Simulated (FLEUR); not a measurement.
**EuS: parallel and opposed starts**

A self-consistent run ends on one state, which hangs on the start. Several orders of EuS are started in FLEUR and their energies compared.

Main program and level: FLEUR MaX-R8.1; LDA (VWN) with U = 6.7 eV, J = 0.7 eV on Eu f; all-electron FLAPW, Dirac cores, scalar-relativistic bands.

Report form: the programs' logs are mostly left out.

The database entry behind the starting cell differs from later determinations by our own check (0.1 to 0.3 % short, probably kX units), so it need not match the best structure at ambient conditions.

## (1) Starting point

The structure is cubic, space group Fm-3m (No. 225). Conventional cell: a = 5.957 Å, b = 5.957 Å, c = 5.957 Å, α = 90.00°, β = 90.00°, γ = 90.00°. Eu has 6 S at 2.98 Å nearest. Nearest to S lie 6 Eu at 2.98 Å. Farther neighbours and most contacts between anions are not listed.

## (2) Start 1: ferro +

The parallel start comes first: it shows whether parallel moments hold. A Hubbard U acts on the open shell, since semilocal functionals spread its electrons too much.

The file n_mmp_mat seeds the f occupations with whole cubic orbitals by Hund's first rule, so that the U acts from the first pass. inpgen writes inp.xml from crystal.txt; cutoffs, mixing, functional, smearing and local orbitals are then set in the file. The k list default-1 (kpts.xml, not shown) is a Γ-centred 6×6×6 mesh; where the ranks do not divide the number of points, some are split in two of half the weight.

inp.xml reads:

```
<?xml version="1.0" encoding="UTF-8" standalone="no"?>
<fleurInput fleurInputVersion="0.39">
   <comment>
      EuS
   </comment>
   <calculationSetup>
      <cutoffs Kmax="3.6" Gmax="10.8" GmaxXC="10.8" numbands="0"/>
      <scfLoop itmax="130" minDistance="0.0001" maxIterBroyd="15" imix="Anderson" alpha="0.05" precondParam="0.0" spinf="2.0" sdNocoIR="T"/>
      <coreElectrons ctail="T" frcor="F" kcrel="0" coretail_lmax="0"/>
      <xcFunctional name="vwn" relativisticCorrections="F"/>
      <magnetism jspins="2"/>
      <soc l_soc="F" theta="0.0" phi="0.0" spav="F"/>
      <expertModes spex="0" secvar="F"/>
      <geometryOptimization l_f="F" forcealpha="1.0" forcemix="BFGS" epsdisp="0.00001" epsforce="0.00001"/>
      <ldaU l_linMix="F" mixParam="0.05" spinf="1.0"/>
   </calculationSetup>
   <cell>
      <bzIntegration valenceElectrons="23.0" mode="hist" fermiSmearingEnergy="0.00110248">
         <kPointListSelection listName="default-1"/>
         <xi:include xmlns:xi="http://www.w3.org/2001/XInclude" href="kpts.xml"> </xi:include>
      </bzIntegration>
      <xi:include xmlns:xi="http://www.w3.org/2001/XInclude" href="sym.xml"> </xi:include>
      <bulkLattice scale="1.0">
         <bravaisMatrix>
            <row-1>    0.0000000000000000     5.6285492621210995     5.6285492621210995</row-1>
            <row-2>    5.6285492621210995     0.0000000000000000     5.6285492621210995</row-2>
            <row-3>    5.6285492621210995     5.6285492621210995     0.0000000000000000</row-3>
         </bravaisMatrix>
      </bulkLattice>
   </cell>
   <atomSpecies>
      <species name="Europium (7.000" element="Eu" atomicNumber="63">
         <mtSphere radius="2.8" gridPoints="925" logIncrement="0.014"/>
         <atomicCutoffs lmax="10" lnonsphr="8"/>
         <electronConfig flipSpins="F">
            <coreConfig>(1s1/2) (2s1/2) (2p1/2) (2p3/2) (3s1/2) (3p1/2) (3p3/2) (4s1/2) (3d3/2) (3d5/2) (4p1/2) (4p3/2) (4d3/2) (4d5/2)</coreConfig>
            <valenceConfig>(5s1/2) (5p1/2) (5p3/2) (6s1/2) (4f5/2) (4f7/2)</valenceConfig>
            <stateOccupation state="(4f5/2)" spinUp="3.0" spinDown="0.0"/>
            <stateOccupation state="(4f7/2)" spinUp="4.0" spinDown="0.0"/>
         </electronConfig>
         <energyParameters s="6" p="6" d="5" f="4"/>
         <ldaU l="3" U="6.7" J="0.7" l_amf="F"/>
         <lo type="SCLO" l="0" n="5" eDeriv="0"/>
         <lo type="SCLO" l="1" n="5" eDeriv="0"/>
      </species>
      <species name="Sulfur (S)" element="S" atomicNumber="16">
         <mtSphere radius="2.17" gridPoints="717" logIncrement="0.016"/>
         <atomicCutoffs lmax="8" lnonsphr="6"/>
         <electronConfig flipSpins="F">
            <coreConfig>(1s1/2) (2s1/2) (2p1/2) (2p3/2)</coreConfig>
            <valenceConfig>(3s1/2) (3p1/2) (3p3/2)</valenceConfig>
            <stateOccupation state="(3p1/2)" spinUp="0.666667" spinDown="0.666667"/>
            <stateOccupation state="(3p3/2)" spinUp="1.333333" spinDown="1.333333"/>
         </electronConfig>
         <energyParameters s="3" p="3" d="3" f="4"/>
      </species>
   </atomSpecies>
   <atomGroups>
      <atomGroup species="Europium (7.000">
         <relPos label="                   1">.0000000000 .0000000000 .0000000000</relPos>
         <force calculate="T" relaxXYZ="TTT"/>
      </atomGroup>
      <atomGroup species="Sulfur (S)">
         <relPos label="                   2">1.000/2.000 1.000/2.000 1.000/2.000</relPos>
         <force calculate="T" relaxXYZ="TTT"/>
      </atomGroup>
   </atomGroups>
   <output dos="F" band="F" slice="F">
      <bandDOS minEnergy="-.5*Htr" maxEnergy="0.5*Htr" sigma="0.015" storeEVData="T"/>
      <plotting iplot="0" polar="F">
         <plot TwoD="T" vec1="  1.0  0.0  0.0" vec2="  0.0  1.0  0.0" vec3="  0.0  0.0  1.0" zero="  0.0  0.0  0.0" file="plot"/>
      </plotting>
      <moessbauerParams electricFieldGradient="F" isomerShift="F" coreHyperfine="F" valenceHyperfine="F"/>
   </output>
</fleurInput>
```

crystal.txt reads:

```
EuS
&input film=F cartesian=F /
0.00000000000  2.97850000000  2.97850000000
2.97850000000  0.00000000000  2.97850000000
2.97850000000  2.97850000000  0.00000000000
1.8897261246
1.0 1.0 1.0

2
63 0.00000000000  0.00000000000  0.00000000000 : 7.000
16 0.50000000000  0.50000000000  0.50000000000

&kpt div1=6 div2=6 div3=6 gamma=T /
```

The run is started by

```
> OMP_NUM_THREADS=1 inpgen -f crystal.txt > inpgen.log  # inp.xml is then edited as shown
> OMP_NUM_THREADS=1 mpirun -n 4 fleur_MPI > fleur.log
```

Wall time 6.6 s (4 MPI ranks of Intel Xeon 6975P-C (Granite Rapids), shared host); peak memory 0.22 GiB; 26 s of CPU time.

Read from the output:

```
free energy                                                       : -305945.1864 eV
program's band gap on this mesh (in a metal only a level spacing) : 0.5627 eV
magnetization                                                     : 7 μB
final state                                                       : ferromagnetic, with opposed induced moments
largest moment                                                    : 6.937 μB
```

After 15 cycles the largest moment stands at 6.94 μB.

## (3) Order 2, typed as antiferro q=(0,1/2,1/2) +-

An opposed order shows whether neighbours prefer unlike signs.

The cell is doubled to 4 atoms to hold this order. The mesh is halved along the doubled vector, so that both cells sample the same points. The k list default-1 (kpts.xml, not shown) is a Γ-centred 6×3×6 mesh.

inp.xml: that of step 2 with these lines changed.

```diff
@@ -17,3 +17,3 @@
    <cell>
-      <bzIntegration valenceElectrons="23.0" mode="hist" fermiSmearingEnergy="0.00110248">
+      <bzIntegration valenceElectrons="46.0" mode="hist" fermiSmearingEnergy="0.00110248">
          <kPointListSelection listName="default-1"/>
@@ -25,4 +25,4 @@
             <row-1>    0.0000000000000000     5.6285492621210995     5.6285492621210995</row-1>
-            <row-2>    5.6285492621210995     0.0000000000000000     5.6285492621210995</row-2>
-            <row-3>    5.6285492621210995     5.6285492621210995     0.0000000000000000</row-3>
+            <row-2>   11.2570985242421990     0.0000000000000000    11.2570985242421990</row-2>
+            <row-3>   11.2570985242421990     5.6285492621210995     5.6285492621210995</row-3>
          </bravaisMatrix>
@@ -39,2 +39,16 @@
             <stateOccupation state="(4f7/2)" spinUp="4.0" spinDown="0.0"/>
+         </electronConfig>
+         <energyParameters s="6" p="6" d="5" f="4"/>
+         <ldaU l="3" U="6.7" J="0.7" l_amf="F"/>
+         <lo type="SCLO" l="0" n="5" eDeriv="0"/>
+         <lo type="SCLO" l="1" n="5" eDeriv="0"/>
+      </species>
+      <species name="Europium (-7.000" element="Eu" atomicNumber="63">
+         <mtSphere radius="2.8" gridPoints="925" logIncrement="0.014"/>
+         <atomicCutoffs lmax="10" lnonsphr="8"/>
+         <electronConfig flipSpins="F">
+            <coreConfig>(1s1/2) (2s1/2) (2p1/2) (2p3/2) (3s1/2) (3p1/2) (3p3/2) (4s1/2) (3d3/2) (3d5/2) (4p1/2) (4p3/2) (4d3/2) (4d5/2)</coreConfig>
+            <valenceConfig>(5s1/2) (5p1/2) (5p3/2) (6s1/2) (4f5/2) (4f7/2)</valenceConfig>
+            <stateOccupation state="(4f5/2)" spinUp="0.0" spinDown="3.0"/>
+            <stateOccupation state="(4f7/2)" spinUp="0.0" spinDown="4.0"/>
          </electronConfig>
@@ -62,4 +76,12 @@
       </atomGroup>
+      <atomGroup species="Europium (-7.000">
+         <relPos label="                   2">.0000000000 1.000/2.000 .0000000000</relPos>
+         <force calculate="T" relaxXYZ="TTT"/>
+      </atomGroup>
       <atomGroup species="Sulfur (S)">
-         <relPos label="                   2">1.000/2.000 1.000/2.000 1.000/2.000</relPos>
+         <relPos label="                   3">1.000/2.000 .0000000000 1.000/2.000</relPos>
+         <force calculate="T" relaxXYZ="TTT"/>
+      </atomGroup>
+      <atomGroup species="Sulfur (S)">
+         <relPos label="                   4">1.000/2.000 1.000/2.000 1.000/2.000</relPos>
          <force calculate="T" relaxXYZ="TTT"/>
```

crystal.txt reads:

```
EuS
&input film=F cartesian=F /
0.00000000000  2.97850000000  2.97850000000
5.95700000000  0.00000000000  5.95700000000
5.95700000000  2.97850000000  2.97850000000
1.8897261246
1.0 1.0 1.0

4
63 0.00000000000  0.00000000000  0.00000000000 : 7.000
63 0.00000000000  0.50000000000  0.00000000000 : -7.000
16 0.50000000000  0.00000000000  0.50000000000
16 0.50000000000  0.50000000000  0.50000000000

&kpt div1=6 div2=3 div3=6 gamma=T /
```

Elapsed: 38 s, on 4 MPI ranks; peak memory 0.5 GiB.

Spin moment in the muffin-tin sphere by atom:

```tsv
atom	spin moment in the muffin-tin sphere (μB)
Eu1	6.93
Eu2	-6.93
S3	0.02
S4	-0.02
```

Read from the output:

```
free energy                                                       : -611890.3611 eV
program's band gap on this mesh (in a metal only a level spacing) : 0.9322 eV
magnetization                                                     : 0 μB
final state                                                       : antiferromagnetic
```

It lies 5.83 meV a seeded atom over the first start, and its largest moment is 6.93 μB against 6.94 μB.

## (4) Start 3: antiferro q=(0,0,1/2) +-

Another pattern of signs weighs the neighbour shells otherwise.

This order needs a doubled cell of 4 atoms. The mesh is halved along the doubled vector, so that both cells sample the same points. The k list default-1 (kpts.xml, not shown) is a Γ-centred 6×6×3 mesh.

inp.xml: that of step 3 with these lines changed.

```diff
@@ -25,4 +25,4 @@
             <row-1>    0.0000000000000000     5.6285492621210995     5.6285492621210995</row-1>
-            <row-2>   11.2570985242421990     0.0000000000000000    11.2570985242421990</row-2>
-            <row-3>   11.2570985242421990     5.6285492621210995     5.6285492621210995</row-3>
+            <row-2>    5.6285492621210995     0.0000000000000000     5.6285492621210995</row-2>
+            <row-3>   11.2570985242421990    11.2570985242421990     0.0000000000000000</row-3>
          </bravaisMatrix>
@@ -77,3 +77,3 @@
       <atomGroup species="Europium (-7.000">
-         <relPos label="                   2">.0000000000 1.000/2.000 .0000000000</relPos>
+         <relPos label="                   2">.0000000000 .0000000000 1.000/2.000</relPos>
          <force calculate="T" relaxXYZ="TTT"/>
@@ -81,7 +81,4 @@
       <atomGroup species="Sulfur (S)">
-         <relPos label="                   3">1.000/2.000 .0000000000 1.000/2.000</relPos>
-         <force calculate="T" relaxXYZ="TTT"/>
-      </atomGroup>
-      <atomGroup species="Sulfur (S)">
-         <relPos label="                   4">1.000/2.000 1.000/2.000 1.000/2.000</relPos>
+         <relPos label="                   3">1.000/2.000 1.000/2.000 1.000/4.000</relPos>
+         <relPos label="                   4">1.000/2.000 1.000/2.000 -1.000/4.000</relPos>
          <force calculate="T" relaxXYZ="TTT"/>
```

crystal.txt reads:

```
EuS
&input film=F cartesian=F /
0.00000000000  2.97850000000  2.97850000000
2.97850000000  0.00000000000  2.97850000000
5.95700000000  5.95700000000  0.00000000000
1.8897261246
1.0 1.0 1.0

4
63 0.00000000000  0.00000000000  0.00000000000 : 7.000
63 0.00000000000  0.00000000000  0.50000000000 : -7.000
16 0.50000000000  0.50000000000  0.25000000000
16 0.50000000000  0.50000000000  0.75000000000

&kpt div1=6 div2=6 div3=3 gamma=T /
```

Elapsed: 33 s, on 4 MPI ranks; peak memory 0.47 GiB.

Spin moment in the muffin-tin sphere by atom:

```tsv
atom	spin moment in the muffin-tin sphere (μB)
Eu1	6.94
Eu2	-6.94
S3	0.00
S4	0.00
```

Numbers from this step:

```yaml
free_energy: -611890.3684 eV
program_s_band_gap_on_this_mesh_in_a_metal_only_a_level_spacing: 1.025 eV
magnetization: 0 μB
final_state: antiferromagnetic
```

It lies 2.18 meV a seeded atom over the first start, and its largest moment is 6.94 μB against 6.94 μB.

## (5) An attempt with other settings

A slip in the input shows what the program catches and what it lets pass.

inp.xml: that of step 2 with these lines changed.

```diff
@@ -7,3 +7,3 @@
       <cutoffs Kmax="3.6" Gmax="10.8" GmaxXC="10.8" numbands="0"/>
-      <scfLoop itmax="130" minDistance="0.0001" maxIterBroyd="15" imix="Anderson" alpha="0.05" precondParam="0.0" spinf="2.0" sdNocoIR="T"/>
+      <scfLoop itmax="60" minDistance="0.0001" maxIterBroyd="15" imix="straight" alpha="0.6" precondParam="0.0" spinf="2.0" sdNocoIR="T"/>
       <coreElectrons ctail="T" frcor="F" kcrel="0" coretail_lmax="0"/>
```

crystal.txt is that of step 2.

The job ended after 5.4 s (4 MPI ranks; peak memory 0.21 GiB).

The run ended with an error.

The program's message: “You lost too much charge”

The fault in the input: linear mixing far too strong.

Taking so much of each new density makes the cycles overshoot; a small alpha with Anderson mixing is the cure.

## (6) The states side by side

Free energies are divided by the number of seeded atoms, so that cells of unlike size compare. Wavevectors q in the names are fractions of the primitive cell's reciprocal vectors.

Orders:

```tsv
start	final state	typed order kept	energy over the lowest (meV a seeded atom)	largest sphere moment (μB)	net moment (μB a primitive cell)	mesh matched	CPU time (s)
ferro +	ferromagnetic, with opposed induced moments	yes	0	6.937	7	yes	25.58
antiferro q=(0,1/2,1/2) +-	antiferromagnetic	yes	5.826	6.932	0	yes	150.8
antiferro q=(0,0,1/2) +-	antiferromagnetic	yes	2.183	6.942	0	yes	131.2
```

## (7) Spin–orbit coupling, moments along [001]

Spin–orbit coupling ties the spins to the lattice and lets orbital moments form.

A new self-consistent run of the start ferro +, with the moments along z. Here n_mmp_mat seeds f states of whole m by Hund's three rules. The k list default-1 (kpts.xml, not shown) is a Γ-centred 6×6×6 mesh.

inp.xml: that of step 2 with these lines changed.

```diff
@@ -6,3 +6,3 @@
    <calculationSetup>
-      <cutoffs Kmax="3.6" Gmax="10.8" GmaxXC="10.8" numbands="0"/>
+      <cutoffs Kmax="3.6" Gmax="10.8" GmaxXC="10.8" numbands="63"/>
       <scfLoop itmax="130" minDistance="0.0001" maxIterBroyd="15" imix="Anderson" alpha="0.05" precondParam="0.0" spinf="2.0" sdNocoIR="T"/>
@@ -11,3 +11,3 @@
       <magnetism jspins="2"/>
-      <soc l_soc="F" theta="0.0" phi="0.0" spav="F"/>
+      <soc l_soc="T" theta="0.0" phi="0.0" spav="F"/>
       <expertModes spex="0" secvar="F"/>
```

crystal.txt: that of step 2 with these lines changed.

```diff
@@ -12,2 +12,3 @@
 
+&soc 0.0000000 0.0000000 /
 &kpt div1=6 div2=6 div3=6 gamma=T /
```

It took 19 s on 4 MPI ranks; peak memory 0.33 GiB; 75 s of CPU time.

This step gave:

- free energy: -305945.4838 eV
- program's band gap on this mesh (in a metal only a level spacing): 0.4616 eV
- magnetization: 6.993 μB
- final state: ferromagnetic, with opposed induced moments
- largest moment: 6.930 μB
- orbital moment along the spin: -0.01256 μB

Orbital moment in the sphere, along the spin axis by atom:

```tsv
atom	orbital moment in the sphere, along the spin axis (μB)
Eu1	-0.0126
S2	-0.0003
```

## (8) Outcome

```json
{
  "lowest state found": "ferromagnetic (typed ferro +)",
  "largest site spin moment": "6.94 μB",
  "next finished state": "antiferromagnetic, 2.18 meV a seeded atom higher",
  "orbital moment on the atom of largest spin, along its spin (spin–orbit run)": "-0.0126 μB",
  "spin plus orbital moment": "Eu 6.92 μB"
}
```

**Reading.** The lowest state found is ferromagnetic, reached from the start ferro +, with moments up to 6.94 μB. The two lowest states lie so close that the mesh, the functional or spin–orbit coupling could swap them. The shell is near half filling, where Hund's rules give no orbital moment. Only 3 starts were tried; other patterns of signs, canted and longer-period orders were not. The f shell is half filled, so the spin-only picture is fair.

[Logs and program files are shortened in this print: banners, set-up blocks, solver, clock and traceback lines can be left out without a mark of their own.]

[Logs are printed without paths, hosts, clocks, repeated set-up lines and the standing remarks that a program may print on its own settings, such as how far it seeks lower states.]

[Hosts, paths, dates, database ids (printed as entryN), source tags and the programs' standing remarks are cut or masked in the printed files.]

[Where a cell is said to come from a database of computed structures, the database is the Materials Project.]
